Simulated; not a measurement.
# Effective band structure of Cs2NaLaCl6, part 2 of 2

How much of the parent's band structure survives the superstructure in Cs2NaLaCl6? Spin–orbit coupling is left out of the bands unless a step names it.

DFT, LDA+U, plane-wave PAW, default files, scalar-relativistic.

So far: The structure; Effective bands.

**2. Effective bands (continued)**

Sums over each group's atoms; left-over states aren't shared out by site. Site centres, by row:

```csv
group,element,shell,occupied states,centre of occupied part (eV),centre up to the window's top (eV)
La1,La,6s,0.4154,-7.149,0.791
La1,La,5p,5.815,-14.24,-14.24
La1,La,5d,1.758,-3.455,3.308
La1,La,4f,0.1444,-1.519,6.703
Cs2,Cs,5s,3.955,-19.18,-19.18
Cs2,Cs,6s,0.4386,-5.795,4.325
Cs2,Cs,5p,11.82,-5.927,-5.927
Cl4,Cl,3s,11.3,-12.24,-11.57
Cl4,Cl,3p,33.47,-0.9091,-0.669
Na10,Na,3s,0.3303,-6.342,1.896
Na10,Na,2p,5.988,-20.88,-20.88
```

The spectra weight each projected shell by its atomic cross section (Dirac–Hartree–Slater) and angular factor, for unpolarised light with the analyser at 54.7° from the beam. Broadening, on top of any smearing of the DOS itself: a Gaussian of 0.6 eV and a Lorentzian of 0.05 eV plus 0.08 times the binding energy (full widths), Fermi edge at 300 K. Curves are cut 10 eV under the photon energy, above any shell that the free atom's threshold puts out of reach, or at the lower edge of the window: 10.9 eV at 21.2 eV, 22.4 eV at 100 eV, 22.4 eV at 1486.7 eV and 22.4 eV at 9251.7 eV. A star in tables and legends marks shells that hold the states left over by the projection (0.3 % of the filled ones), a stand-in for orbitals that the files don't project on. Dipole terms alone, which is rough above 3 keV; no background, satellites or final-state effects.

Share of each shell in the spectrum's area (%), by photon energy:

```csv
shell,21.2 eV,100 eV,1486.7 eV,9251.7 eV
La 5p,0.0,2.5,15.5,22.2
La 5d,3.4,0.2,2.0,0.6
Cs 5s,0.0,1.8,8.3,19.9
Cs 5p,33.3,3.6,23.2,31.4
Cl 3s,0.0,12.2,24.1,21.2
Cl 3p,63.2,41.2,22.1,3.8
Na 2p,0.0,37.2,4.4,0.4
```

States with weight above 0.08 nearest the zero at Γ of the zone, within the window kept, -2.2 to 7.8 eV (levels that the program groups as degenerate share a row):

```csv
E (eV),"weight, total"
-1.40,0.08
-1.07,2.90
-0.46,2.99
-0.21,2.96
4.78,0.99
4.92,2.12
6.13,2.00
6.40,0.44
6.61,0.27
6.84,1.46
```

States with weight above 0.08 nearest the zero at X of the zone, within the window kept, -2.2 to 7.8 eV (levels that the program groups as degenerate share a row):

```csv
E (eV),"weight, total"
-2.15,0.34
-1.41,0.66
-1.01,1.88
-0.96,0.76
-0.96,0.78
-0.63,0.25
-0.59,1.00
-0.59,0.17
-0.55,1.25
-0.31,1.86
```

States with weight above 0.08 nearest the zero at M of the zone, within the window kept, -2.2 to 7.8 eV (levels that the program groups as degenerate share a row):

```csv
E (eV),"weight, total"
-1.41,0.96
-1.41,0.34
-1.01,0.12
-0.96,0.22
-0.96,1.25
-0.63,0.75
-0.59,1.83
-0.55,0.76
-0.31,0.14
-0.01,1.00
```

States with weight above 0.08 nearest the zero at R of the zone, within the window kept, -2.2 to 7.8 eV (levels that the program groups as degenerate share a row):

```csv
E (eV),"weight, total"
-2.15,0.97
-1.40,1.92
-1.28,2.95
-1.07,0.10
0.00,3.00
4.92,0.89
6.40,2.56
6.61,0.73
6.84,1.54
7.08,1.89
```

At this level the gap is 4.78 eV on the path.

**3. Other settings: scf.eigensolver.kind = "davidson"**

This step: DFT, LDA+U, plane-wave PAW, default files, scalar-relativistic; changed: scf.eigensolver.kind = "davidson".

Some settings are changed to see whether the read-outs move.

Contents of input.yaml:

```yaml
crystal:
  lattice:
    - [0.0, 5.579544, 5.579544]
    - [5.579544, 0.0, 5.579544]
    - [5.579544, 5.579544, 0.0]
  atoms:
    - { symbol: La, position: [0.0, 0.0, 0.0] }
    - { symbol: Cs, position: [0.25, 0.25, 0.25] }
    - { symbol: Cs, position: [0.75, 0.75, 0.75] }
    - { symbol: Cl, position: [0.751218, 0.751218, 0.248782] }
    - { symbol: Cl, position: [0.751218, 0.248782, 0.751218] }
    - { symbol: Cl, position: [0.248782, 0.751218, 0.248782] }
    - { symbol: Cl, position: [0.248782, 0.751218, 0.751218] }
    - { symbol: Cl, position: [0.248782, 0.248782, 0.751218] }
    - { symbol: Cl, position: [0.751218, 0.248782, 0.248782] }
    - { symbol: Na, position: [0.5, 0.5, 0.5] }
kpoints:
  mp_grid: { grid: [4, 4, 4] }
scf:
  occupations: { method: fermi_dirac, width: 0.02 }
  n_extra_bands: 18
  eigensolver: { kind: davidson }
hamiltonian:
  xc: lda
  pseudopotentials: { kind: paw }
  hubbard: [{ species: La, l: f, u_eff: 6 }]
output:
  forces: true
  stress: true
  eigenstates:
    kpoints:
      - [0.0, 0.0, 0.0]
      - [0.25, 0.0, 0.25]
      - [0.5, 0.0, 0.5]
      - [0.5, 0.25, -0.25]
      - [0.5, 0.5, 0.0]
      - [0.375, 0.375, -0.25]
      # [... 7 more points ...]
      - [-0.375, 0.25, -0.375]
      - [-0.25, -0.25, 0.0]
    e_range: [-7.0, 6.0]
    unfold: { supercell_matrix: [[0, 1, 1], [1, 0, 1], [1, 1, 0]] }
```

Run with:

```
$ dft run input.yaml --threads 4 --pin off --max-ram 10240MiB --backend cpu --events-out ev --progress --plain --runs-dir out
```

Numbers of over 12 decimals in the logs are rounded to 6 here.

The program printed:

```text
[...]
davidson cushion auto → off  (block headroom 18 ≥ Hubbard manifold empty extent 7; pin scf.eigensolver.cushion to override)
Crystal: 10 atoms, lattice volume = 347.397 Å³
Basis set: ecut = 420 eV, 6855 PW (Γ)
Bands: 58, of which v1, the nominal top of the filled ones, is band 40 counted from 1 (39 counted from 0)
Symmetry: 48 space group operations
[...]
k-points: 8 of 64
[...]
iter 1 solved again at ethr=1.43e-2 eV; its pass at ethr=1.00e-1 eV (dr2=1.14e1 eV) is discarded
[...]
SCF iter   8: F=-24837.387294 eV  HF=-24837.387294 eV  |F-HF|=5.25e-9  |Δ(HF+E_count)|=   9.33e-7  Δρ=3.11e-6  dr2=5.87e-8  ethr=2.60e-9  ⟨swp⟩=3.9  Hψ=1019  notcnv=0  defer=1
the search or the solves at the SCF's close seem to have found levels that the self-consistency loop had missed (the run counts 1). By its estimate they hold under 1e-12 electrons; where the run keeps them, the occupations were computed again with them
SCF 1 converged in 8 iterations: F = -24837.387294 eV  dr2 = 5.87e-8
  Residual-converged pass: ⟨swp⟩=4.0  Hψ=1240  notcnv=0  max |occ|·‖R‖ = 6.2e-6 eV (tolerance 6.7e-6 eV)  dr2=5.76e-8  dr2_onsite=4.73e-9  max |Δocc| = 0.0e0
[...]
NSCF: frozen V_eff on 15 k-points
SCF converged after 8 iterations
Free energy (F): -24837.387294 eV
[...]
Internal energy: -24837.387294 eV  (E = F + TS)
E sigma→0 (E₀):  -24837.387294 eV
Fermi energy:    3.630618 eV
[...]
--- Forces (eV/Å), atoms counted from 1 ---
  atom   1  La     0.00000000    -0.00000000    -0.00000000
  atom   2  Cs    -0.00000000     0.00000000    -0.00000000
  atom   3  Cs    -0.00000000    -0.00000000     0.00000000
  atom   4  Cl     0.00000000     0.00000000     0.00402274
  atom   5  Cl    -0.00000000     0.00402274     0.00000000
  atom   6  Cl     0.00000000    -0.00402274    -0.00000000
  atom   7  Cl     0.00402274     0.00000000     0.00000000
  atom   8  Cl     0.00000000    -0.00000000    -0.00402274
  atom   9  Cl    -0.00402274    -0.00000000     0.00000000
  atom  10  Na     0.00000000    -0.00000000    -0.00000000
  max |Σ_I F_I| component: 1.13e-17 eV/Å
--- Stress (GPa, compression-positive) ---
       -2.203460      -0.000000      -0.000000
       -0.000000      -2.203460      -0.000000
       -0.000000       0.000000      -2.203460
  P = ⅓ Tr σ = -2.2035 GPa (-22.035 kbar)
--- Band table (eV; the first three rows and the last of 8) ---
  k-point 0: bands = [... 36 lower, 1.0107, 1.2176, 1.2176, 1.2176, 5.9982, 6.1422, 6.1422, 6.1422, ... 14 higher]
  k-point 1: bands = [... 36 lower, 0.9791, 1.1087, 1.1087, 1.1468, 6.2332, 6.2703, 6.2703, 6.5135, ... 14 higher]
  k-point 2: bands = [... 36 lower, 0.9416, 0.9569, 0.9569, 1.0144, 6.3270, 6.3868, 6.3868, 7.4333, ... 14 higher]
  k-point 7: bands = [... 36 lower, 0.7637, 0.7637, 1.0400, 1.0400, 6.4360, 6.4360, 6.6197, 7.5605, ... 14 higher]
Occupation matrices written to <dir>
```

Elapsed: 7.8 s, on 4 threads of AMD EPYC 9R14 (Zen 4), shared host; peak memory 1.1 GiB; 26 s of CPU time.

A(k,E), total over k along the path and E. Zero: valence-band maximum.

Values in eV⁻¹, 12 rows by 16 columns, each cell a mean:
```
2.43 2.96 3.89 3.32 3.63 2.99 2.40 2.14 3.72 3.35 3.45 3.76 3.65 3.56 3.71 3.34
3.02 3.27 2.81 2.22 2.55 3.11 3.05 3.17 2.86 3.20 3.29 2.73 3.01 3.31 3.08 2.27
2.20 2.06 1.44 1.25 1.39 2.01 2.27 2.38 1.31 0.93 0.90 1.15 1.45 1.26 0.96 1.19
0.86 0.28 0.18 0.15 0.17 0.32 0.78 0.51 0.21 0.24 0.25 0.19 0.19 0.24 0.23 0.16
0.12 0.09 0.08 0.07 0.07 0.09 0.11 0.10 0.08 0.07 0.07 0.07 0.08 0.08 0.07 0.07
0.09 0.08 0.08 0.07 0.07 0.08 0.09 0.09 0.08 0.07 0.08 0.07 0.08 0.08 0.07 0.07
0.18 0.15 0.14 0.14 0.14 0.16 0.18 0.17 0.15 0.16 0.16 0.15 0.14 0.15 0.16 0.14
2.25 1.43 1.26 1.31 1.35 1.59 2.20 1.90 1.88 2.39 2.41 1.97 1.26 1.73 2.25 1.47
5.31 5.74 5.32 4.60 4.83 5.39 5.30 5.33 4.16 2.73 2.63 3.72 5.42 4.45 2.89 4.24
0.75 1.11 1.66 2.26 2.05 1.30 0.81 1.07 2.19 2.99 3.05 2.51 1.57 1.99 2.97 2.43
0.12 0.15 0.19 0.25 0.20 0.14 0.12 0.12 0.18 0.28 0.29 0.21 0.18 0.24 0.28 0.26
0.05 0.05 0.06 0.06 0.06 0.05 0.05 0.05 0.06 0.07 0.07 0.06 0.06 0.06 0.07 0.07
```
Columns: k along the path (Å⁻¹) from 0 to 4.26 (not evenly spaced); rows upwards: E (eV) from -4.29 to 7.77.

Peaks of A(k,E) at the labelled points: for each region the eleven nearest the zero at most, each over 6 % of that point's highest, and the highest may be left out; weight and spread sum the levels within three half widths or 0.3 eV, so near peaks share levels. Peaks of the spectral function:

```csv
point,weight on,E (eV),A (1/eV),weight near the peak,rms spread of levels (eV)
Γ,total,-1.07,6.778,3.032,0.059
Γ,total,-0.45,8.424,5.951,0.126
Γ,total,-0.23,8.236,5.951,0.126
Γ,total,4.91,5.768,3.103,0.067
Γ,total,6.13,4.825,2.431,0.102
Γ,total,6.85,4.364,3.08,0.167
Γ,total,7.05,3.827,3.08,0.167
Γ,total,7.77,2.111,0.856,0
X,total,-2.15,0.976,0.335,0
X,total,-0.99,8.083,6.787,0.268
X,total,-0.57,7.349,7.95,0.28
X,total,-0.35,5.825,4.534,0.135
X,total,5.07,1.891,1.653,0.17
X,total,5.39,2.569,1.653,0.17
X,total,6.41,3.451,5.118,0.258
X,total,6.81,8.372,5.779,0.223
X,total,7.77,4.467,2.195,0.06
M,total,-2.15,1.778,0.665,0
M,total,-1.45,4.651,2.406,0.119
M,total,-0.95,4.821,4.914,0.179
M,total,-0.59,7.682,5.05,0.188
M,total,-0.03,2.789,1.135,0.096
M,total,5.39,2.4,1.347,0.151
M,total,6.11,1.312,0.413,0.089
M,total,6.81,7.806,4.221,0.113
M,total,7.71,3.579,1.805,0.077
R,total,-2.15,2.444,0.973,0
R,total,-1.31,9.166,4.968,0.069
R,total,-0.01,6.536,3.041,0.025
R,total,4.93,2.013,0.897,0.017
R,total,6.41,6.595,4.839,0.197
R,total,6.85,5.646,4.92,0.199
R,total,7.07,6.161,4.187,0.147
```

Edge weights, by row:

```csv
state (among the solved points),E (eV),k1,k2,k3,weight
valence top,0,0.5,0.5,0.5,0.999
conduction bottom,4.781,0,0,0,0.988
conduction bottom,4.781,0.5,0.5,0.5,0.012
```

Levels are drawn here with a half width of 0.15 eV, so heights of A(k,E) don't compare between steps with other widths.

The two runs compared:

```csv
quantity,this run,base run,difference
gap on the k-mesh (eV),4.7806,4.7806,-1.5e-5
```

The gap on the k-mesh moves by 0.00 eV at most against the base run, and the converged energy is the same to the last digits.

**4. Summary of results**

| Quantity | Value |
| --- | --- |
| least gap of the main run, on its meshes and path | 4.78 eV |
| valence top among the solved points | 0.00 eV, weight 1.00 at (0.50, 0.50, 0.50) of the small cell's zone |
| conduction bottom among the solved points | 4.78 eV, weight 0.99 at (0.00, 0.00, 0.00) of the small cell's zone |
| weight of the stored levels near the edges (6 eV each way at most) held by levels of under half a state | 17 %, in 11.4 levels a point |
| strongest listed peak within 13 eV of the zero, at 1486.7 eV | 5.9 eV binding, mostly Cs 5p |
| strongest listed peak within 13 eV of the zero, at 21.2 eV | 0.5 eV binding, mostly Cl 3p |

In words: In Cs2NaLaCl6, 57 % of the unfolded weight of the stored levels near the edges (6 eV each way at most) lies in levels of weight 0.8 or more, which follow one band of the small cell, and 17 % in levels under 0.5; close or degenerate levels can share a band's weight without a visible splitting, and the cell has a gap of 4.78 eV. At 21.2 eV the valence spectrum has its highest listed peaks within 10.5 eV at 0.5 eV (Cl 3p) and 5.9 eV (Cs 5p). At 1486.7 eV the valence spectrum has its highest listed peaks within 13 eV at 0.5 eV (Cl 3p), 5.9 eV (Cs 5p) and 12.1 eV (Cl 3s). The shell named is the one with most of the intensity, cross sections included, not always the one with most states there. In the main run, from 1486.7 eV towards hard X-rays the Cs 5s share grows by 12 points, as its cross section falls more slowly with photon energy than those of the shells it gains on. The structure comes from a computed Materials Project entry, not from a measurement. Spin–orbit coupling is left out, which matters for the heavy atoms here. Semilocal Kohn–Sham gaps are too small. The small cell is a construct: the lattice that results if the sites told apart by the superstructure are taken as alike. No such crystal need exist. Point labels of the unfolded spectra are those of the small cell's ideal zone; band tables of other cells use their own zones, and a strained cell shifts the points a little. In an ordered cell, fractional weights come from the new period, which folds the small cell's bands onto each other and mixes them.

[Logs are printed without paths, hosts, clocks, repeated set-up lines and the standing remarks that a program may print on its own settings, such as how far it seeks lower states.]

[Hosts, paths, dates, database ids (printed as entryN), source tags and the programs' standing remarks are cut or masked in the printed files.]

[Maps of the electrostatic potential energy from the program leave out the sawtooth potential of an applied field or a dipole correction, so their vacuum need not be flat; work functions include it.]
